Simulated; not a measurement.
# V_B-H2 in BP (F-43m), charge −1, part 2 of 2

One charge state (−1) of a complex in BP (F-43m), run in a cell of 64 host atoms with 1 B taken out and 2 H put in.

Plane-wave PAW DFT, LDA; relaxation and single points of a defect supercell at fixed charge in a uniform background.

So far. Step 2 (Geometry, LDA): Neighbours of the added atoms: H64: P8 1.45, H65 1.46, P46 1.95 Å; H65: P31 1.45, H64 1.46, P46 1.97 Å.

## (3) Single point on the relaxed structure

Level of this step: plane-wave PAW DFT, LDA; single point of a charged defect supercell on the structure relaxed with LDA.

The relaxed structure is kept and the sampling changed to a 2×2×2 shifted mesh. This run also reports how far each state near the gap is spread.

The sampling is now a 2×2×2 shifted mesh.

File qm1.point/input.yaml:

```yaml
crystal:
  checkpoint: "../qm1.relax_smeared.run"
  host: checkpoint
total_charge: -1
basis:
  ecutwfc: 420
  xc_grid: 2
hamiltonian:
  xc: lda
kpoints:
  mp_grid: { grid: [2, 2, 2], shift: [0.5, 0.5, 0.5] }
scf:
  occupations: { method: fermi_dirac, width: 0.01 }
  max_iter: 60
output:
  forces: true
  eigenvalues: true
  charged_corrections:
    epsilon: 9.3
    static_epsilon: 9.45
    defect_position: [0.5, 0.5, 0.5]
  eigenstates: { localisation: true }
  populations: true
  band_densities: [{ bands: [v1, v1] }, { bands: [c1, c1] }]
  write_density: true
  write_potential: true
  volumetric_format: npy
checkpoint:
  write: "../qm1.point.run"
  compress: false
  write_wavefunctions: false
  write_every: 100000
```

Launch:

```console
dft run input.yaml --threads 4 --pin off --max-ram 7536MiB --backend cpu --events-out ev --progress --plain --runs-dir out
```

Numbers of over 12 decimals in the logs are rounded to 6 here.

The log of the run:

```text
[...]
crystal.checkpoint: the structure is that of <dir>, a `relax` run, at its step 8: its result, under lda at a charge of -1 e; 65 atoms read, 0 with a starting moment; no density is read with it (checkpoint.read); crystal.structure_sha256 for this input is
[...]
Crystal: 65 atoms, lattice volume = 724.303 Å³
Basis set: ecut = 420 eV, 14147 PW (Γ), exchange–correlation on 128×128×128 points (8 copies of the dense FFT grid, shifted against one another)
Bands: 193, of which v1, the nominal top of the filled ones, is band 128 counted from 1 (127 counted from 0)
Symmetry: 1 space group operations
[...]
k-points: 4 of 8 (time reversal used)
[...]
SCF iter   1: F=—  HF=-27920.916802 eV  |F-HF|=—  |Δ(HF+E_count)|=         —  Δρ=6.27e-3  dr2=3.46e-1  ethr=1.77e-3  ⟨swp⟩=7.8  Hψ=3883  notcnv=0  defer=74
[...]
SCF iter   7: F=-27920.815977 eV  HF=-27920.815977 eV  |F-HF|=1.17e-8  |Δ(HF+E_count)|=   3.13e-8  Δρ=1.13e-6  dr2=1.81e-8  ethr=3.91e-11  ⟨swp⟩=19.0  Hψ=6575  notcnv=0
SCF 1 converged in 7 iterations: F = -27920.815977 eV  dr2 = 1.81e-8
[...]
SCF converged after 7 iterations
Free energy (F): -27920.815977 eV
[...]
Internal energy: -27920.815977 eV  (E = F + TS)
E sigma→0 (E₀):  -27920.815977 eV
Fermi energy:    10.391944 eV
[...]
--- Forces (eV/Å), atoms counted from 1 ---
  atom   1  B     -0.00509292     0.00114041     0.00070036
  atom   2  B      0.04728673     0.04413759     0.03077707
  [... 5 atoms left out ...]
  atom   8  P     -0.06977225    -0.00839719    -0.28662029
  [... 10 atoms left out ...]
  atom  19  B      0.03320408     0.03049993    -0.00911245
  [... 8 atoms left out ...]
  atom  28  B      0.03477911    -0.00963549     0.02795449
  [... 2 atoms left out ...]
  atom  31  P     -0.07900315    -0.27118165    -0.00642756
  [... 10 atoms left out ...]
  atom  42  B      0.10966100     0.06245812     0.06520172
  [... 1 atom left out ...]
  atom  44  B     -0.07173880    -0.05888591    -0.01760471
  [... 1 atom left out ...]
  atom  46  P      0.05422937    -0.08731362    -0.09193546
  [... 6 atoms left out ...]
  atom  53  P     -0.59069477     0.64602976     0.64538363
  [... 10 atoms left out ...]
  atom  64  H      0.17183119     0.00886531    -0.15438725
  atom  65  H      0.18143924    -0.16302765     0.01285955
  max |Σ_I F_I| component: 4.07e-6 eV/Å
--- Charged-cell corrections in eV (Makov–Payne, q = -1.000 e, ε = 9.300 of the electrons, 9.450 with the ions) ---
[...]
E_corr1          = +0.244589  (monopole, q²α_M/2εL)
  F Makov-Payne    = n/a  (the rows are of the electrons' constant alone; dft place-levels tells what screens the charge)
[...]
--- Band table (eV) ---
[...]
[... further k-points left out ...]
--- Löwdin populations: 65 sites ---
  site symbol       q [e]
     0      B      3.7158
     1      B      3.7187
  [... 5 atoms left out ...]
     7      P      4.3490
  [... 10 atoms left out ...]
    18      B      3.7230
  [... 8 atoms left out ...]
    27      B      3.7237
  [... 2 atoms left out ...]
    30      P      4.3436
  [... 10 atoms left out ...]
    41      B      3.7197
  [... 1 atom left out ...]
    43      B      3.7121
  [... 1 atom left out ...]
    45      P      4.5722
  [... 6 atoms left out ...]
    52      P      4.7050
  [... 10 atoms left out ...]
    63      H      0.9774
    64      H      0.9766
  spilling = 0.008241 (of n_electrons = 256.000000)
--- Band densities, each state counted as filled ---
  window                                       electrons  max residual (eV)  cut levels
  bands: [v1, v1]                               2.000000             1.9e-9           0
  bands: [c1, c1]                               2.000000             1.1e-4           0
```

Wall time 37 s (4 threads of Arm Neoverse V1, shared host); peak memory 2.6 GiB.

Under LDA at a 2×2×2 shifted mesh the largest force component on this structure is 0.65 eV/Å, so it isn't at rest in these settings.

From eigenstates.tsv, first k-point; energies on the run's zero. The participation number counts the atoms that a state is spread over, of 65; bands count from 0.

```tsv
spin	band	energy (eV)	occupation	participation	largest share on	share
both	122	8.079	2.00	50.3	B1	0.04
both	123	8.218	2.00	54.7	B51	0.03
both	124	8.645	2.00	49.5	P46	0.06
both	125	8.702	2.00	52.5	P53	0.05
both	126	9.365	2.00	24.3	P46	0.14
both	127	9.857	2.00	9.4	P53	0.30
both	128	10.966	0.00	63.2	P31	0.02
both	129	11.001	0.00	60.7	P5	0.02
both	130	11.003	0.00	60.4	B2	0.02
both	131	11.466	0.00	63.9	P30	0.02
both	132	11.544	0.00	62.7	P61	0.02
```

Under LDA at the first k-point of a 2×2×2 shifted mesh, the highest filled state is spread over 9 of 65 atoms, and the lowest empty one, 1.11 eV above it, is spread over 63 of 65 atoms.

Löwdin populations of the atoms near the centre, and their excess over far atoms of the same element, which can also hold differences between inequivalent host sites (the log counts sites from 0):

```tsv
atom	distance from the centre (Å)	electrons	excess
H65	0.82	0.977	-
H64	0.82	0.977	-
P46	1.95	4.572	0.337
P53	2.08	4.705	0.470
P8	2.08	4.349	0.114
P31	2.09	4.344	0.109
B42	3.16	3.720	-0.003
B19	3.17	3.723	0.001
```

Smooth density of the highest filled band in the bc plane at fractional x = 0.500, through the centre, with atoms of B and H within 0.45 Å of it.

Ten steps, logarithmic in the rise over the least value, from '_' (0.000 Å⁻³) to '@' (0.071 Å⁻³), each cell a mean:
```
++**++--::..________......________________..--====
++**++==----::..____....__________________..::::::
========++==--........________......______......::
::--==++****++::..::..________........__..........
..::--++**##**------..__________..................
__..::==++**++****==..__....______......::......__
____..::::--**%%**--::----::....____..::::::....__
______..::==****++--++**++==--::::....::::::....__
____....::--==--==**######**==----::::........____
..............::++##%%%%##**======--::........____
......________--**%%%%##**==--++++++--::________..
....________..--++####**----**####**==::__________
____________..::==****====**%%%%%%##++::__________
______________..--======**%%@@@@@@##==..__......__
______....____..::--==++##%%@@@@@@**--..::::....__
______......____::--==++##%%@@%%##==--==--::..____
______....::..__..::--==++**##**--++##**::......__
________..........::::--======::--**##++++++==--..
__________..::::::..........__..--++==##%%##**==::
____........::::::....________::::::==##%%##**==..
::::..........::::....______........--**####**--::
++--::..............________........--==++++====++
**--::......________________..______::----::--**##
++====::..____________..______________......==**##
```
Columns run along b (9.0 Å), rows up along c (9.0 Å). Atoms in or near the plane, at fractional coordinates: B at (0.00, 0.00), B at (0.25, 0.25), B at (0.00, 0.50), B at (0.25, 0.75), B at (0.50, 0.00), B at (0.75, 0.25), B at (0.76, 0.75), H at (0.42, 0.47), H at (0.53, 0.58).

Smooth density of the lowest empty band in the bc plane at fractional x = 0.500, through the centre, with atoms of B and H within 0.45 Å of it.

Values in units of 1e-3 Å⁻³, 13 rows by 16 columns, each cell a mean:
```
4.1 2.7 2.8 4.2 4.3 3.3 3.8 5.8 2.9 1.2 1.7 3.6 4.1 3.2 3.3 6.1
3.3 1.3 1.6 4.5 4.9 2.2 1.0 2.4 2.4 1.1 1.5 4.2 4.8 2.4 1.1 3.1
4.0 3.9 5.2 8.3 5.6 2.3 2.2 3.1 3.3 3.3 4.4 7.0 4.8 2.4 2.3 3.5
3.9 4.2 5.0 5.0 1.1 1.2 2.2 2.9 3.0 2.9 4.2 5.4 1.8 1.6 2.4 3.5
3.7 2.1 1.4 1.9 1.5 0.7 0.9 2.5 4.4 1.9 1.2 2.6 2.2 1.0 1.2 3.0
7.3 3.3 2.1 3.0 2.9 2.1 2.0 4.5 9.9 4.2 1.5 2.6 2.9 2.4 3.3 7.4
3.7 3.2 2.9 3.5 3.2 3.1 8.4 8.0 4.5 2.5 1.7 2.3 2.8 3.1 5.6 8.5
1.9 0.7 1.7 3.5 3.3 1.6 2.9 3.3 2.2 1.8 1.1 1.8 2.8 2.2 1.9 3.1
2.4 2.1 2.9 5.4 5.4 2.3 1.5 1.8 1.7 1.2 1.0 3.6 4.8 2.4 1.3 2.1
3.7 4.3 5.7 6.3 3.5 2.9 2.7 2.7 2.4 2.3 3.8 6.2 3.2 2.3 2.5 3.3
3.4 3.2 3.1 2.8 1.4 1.2 1.8 2.7 2.8 2.3 2.7 3.3 1.2 0.5 1.7 3.1
4.4 2.1 1.4 2.3 2.5 1.5 1.6 4.7 5.5 2.2 1.0 2.2 2.3 1.5 1.8 3.8
6.1 5.0 3.5 3.9 3.8 3.3 5.0 8.9 6.7 3.3 2.0 3.2 3.5 3.3 4.1 6.4
```
Columns run along b (9.0 Å), rows up along c (9.0 Å). Atoms in or near the plane, at fractional coordinates: B at (0.00, 0.00), B at (0.25, 0.25), B at (0.00, 0.50), B at (0.25, 0.75), B at (0.50, 0.00), B at (0.75, 0.25), B at (0.76, 0.75), H at (0.42, 0.47), H at (0.53, 0.58).

Valence density in the bc plane at fractional x = 0.500, through the centre, with atoms of B and H within 0.45 Å of it. It is the smooth field of the valence electrons, not physical close to the nuclei.

Ten even steps from '0' (0.1 e/Å³) to '9' (1.0 e/Å³), each cell a mean:
```
5642000002465653100001356
5542100012345543110011345
2332221222222222222222232
1122344432211112334443211
0012466642100001356664210
0012464552100001365464100
0012465652100001356564100
0012455542110112245543210
1222222222222442222222221
4332111112224963110112334
6642100012223541000001356
4642000013531110000001355
5642000014951000000001356
5532100014631011100011345
2222211122210012211122222
1122333332100012233333211
0012466642100001356653200
0012564642000001355464100
0012565652100001355564200
0012455542100012345553210
1222333332221122233333221
4432111112334433211112334
6642100012466653100001346
4642000001464563100001256
```
Columns run along b (9.0 Å), rows up along c (9.0 Å). Atoms in or near the plane, at fractional coordinates: B at (0.00, 0.00), B at (0.25, 0.25), B at (0.00, 0.50), B at (0.25, 0.75), B at (0.50, 0.00), B at (0.75, 0.25), B at (0.76, 0.75), H at (0.42, 0.47), H at (0.53, 0.58).

From the caveats of place-levels on the LDA run of this state at a 2×2×2 shifted mesh, each cut to its opening words:

- charge −1: it parts from the run at its places by a charge that spreads by about 2 Å along one vector (1.6 Å or more is wide), by its potential at epsilon 9.3, taken for [...]
- charge −1: its alignment with the host at atomic sites is doubtful: the mean over the far sites moves by -0.0675 eV from their farther parts to their nearer, more than [...]
- charge −1: the host's ions (past the first shell or, of a walk that freed a part, those that it held) aren't shown at rest: they stand up to 0.055 Å off their sites, 5.37 [...]
- charge −1: its displacements don't fall off away from the defect: farther atoms stand 0.013 Å off the host's places

## (4) Results

```json
{"charge": "−1", "total moment": "none, the run has no spin polarisation", "energy gained in the first finished relaxation of this state as set up": "3.35 eV, from the start as set up", "largest displacement from the places given at the start": "0.47 Å", "atoms nearest to the centre": "H 0.82, H 0.82, P 1.95, P 2.08, P 2.08, P 2.09 Å", "highest filled state at the first k-point": "spread over 9 of 65 atoms", "lowest empty state at the first k-point": "1.11 eV above it, spread over 63 of 65 atoms"}
```

In words: At charge −1 the cell relaxes by 3.35 eV from its start (a figure that depends in part on that start) in its first finished relaxation; after the last one (LDA) atoms stand up to 0.47 Å from the places given at the start; at the first k-point the highest filled state is spread over 9 of 65 atoms and the lowest empty one lies 1.11 eV above it. place-levels (LDA) holds charge −1 at 0 μB (lowest) and 2 μB (1.12 eV over the lowest), and puts (0/−1) at 0.58 eV above the valence top, with a gap of 1.14 eV. The energy fell by 3.349 eV from the randomly displaced start; against the sites as typed, H64 ends farthest off, by 0.47 Å, once the mean shift is taken out. Against a neutral run at the same places, place-levels reads the difference in charge as wide (2.02 Å where it is widest against the cell, wide from 1.56 Å); the carrier so read can be that of either run. What this leaves open: the images are only 9.0 Å apart; LDA makes the gap too small and tends to spread out bound carriers; force components of up to 0.65 eV/Å remain in a run at the final settings.

[Logs are printed without paths, hosts, clocks, repeated set-up lines and the standing remarks that a program may print on its own settings, such as how far it seeks lower states.]

[Hosts, paths, dates, database ids (printed as entryN), source tags and the programs' standing remarks are cut or masked in the printed files.]

[A defect's name tells the site on which it was built; relaxed atoms can leave that site.]

[For some hosts the program warned that the k-mesh of the response run may be too coarse for force constants and the static dielectric constant; such warnings are not shown here.]
